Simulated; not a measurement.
# CoSi2 (Fm-3m): in-plane stress against strain, fitted and tested on a withheld row

The database entry behind the starting cell differs from later determinations by our own check (0.1 to 0.3 % short, probably kX units), so it need not match the best structure at ambient conditions.

System: CoSi2 (Fm-3m), 2 Si and 1 Co in the cell. From the study “CoSi2 (Fm-3m) under biaxial strain in the (111) plane”.

Method: DFT PBEsol, scalar-relativistic, plane waves, PAW; PAW set soft_1. Settings shared by all rows: cutoff 420 eV. The runs are without spin polarisation, although the cell has an odd electron count. The PAW files were made for PBE; the program adapts parts of them to the functional of the run, but their partial waves stay those of PBE, an approximation that was not tested in this session. Only the zone centre was solved, so an instability at another wavevector cannot show here.

Stress is positive in compression; energies are extrapolated to zero smearing, and E0 is that at rest; the edges not held and the atoms are relaxed in each cell; all runs use 16×16×16 k points and Methfessel-Paxton smearing of 0.2 eV.

Results; the value marked ? is withheld:

```tsv
strain (%)	in-plane stress (GPa)
-4	13.76
-3	10.59
-2	7.12
-1	3.50
0	0.00
1	-3.45
2	-6.74
3	-9.85
4	?
```

Q: Fit the rows given and predict the in-plane stress at strain = 4 %.

**Law.** Hooke's law makes the stress proportional to the strain at first, and higher-order elasticity bends the line, so a cubic is fitted; stress is positive in compression. In symbols, σ = c0 + c1 x + c2 x² + c3 x³, x in %, with in-plane stress in GPa.

**Fit.** Least squares on 8 rows gives c0 = 0.0097835, c1 = -3.5281, c2 = 0.038366 and c3 = 0.014823.

```tsv
strain (%)	computed	fit	computed − fit
-4	13.76	13.787	-0.027
-3	10.59	10.539	0.051
-2	7.12	7.101	0.019
-1	3.50	3.561	-0.061
0	0.00	0.010	-0.010
1	-3.45	-3.465	0.015
2	-6.74	-6.774	0.034
3	-9.85	-9.829	-0.021
```

The slope at zero strain gives a biaxial modulus of −100 c1 = 353 GPa in the (111) plane.

**Prediction.** At strain = 4 % the law predicts -12.540 GPa. The computed value is -12.85 GPa, 0.310 below the prediction (2.5 % of it). The row lies beyond the fitted rows, so this is an extrapolation. The miss is 9 times the rms residual of the fit, 0.034.

Wall times in the study that this comes from, which may hold more runs than are used here (PBEsol, CoSi2, 3 atoms, cutoff 420 eV), all on 4 threads of Intel Xeon at 2.50GHz (Skylake/Cascade Lake), shared host:

| run | k-mesh | runs | wall time |
| --- | --- | --- | --- |
| cell relaxation | 14×14×14 | 1 | 24 s |
| cell relaxation | 16×16×16 | 9 | 22 to 73 s each |
| DFPT phonons | 16×16×16 | 9 | 59 s to 2.8 min each |

[Logs are printed without paths, hosts, clocks, repeated set-up lines and the standing remarks that a program may print on its own settings, such as how far it seeks lower states.]

[Hosts, paths, dates, database ids (printed as entryN), source tags and the programs' standing remarks are cut or masked in the printed files.]
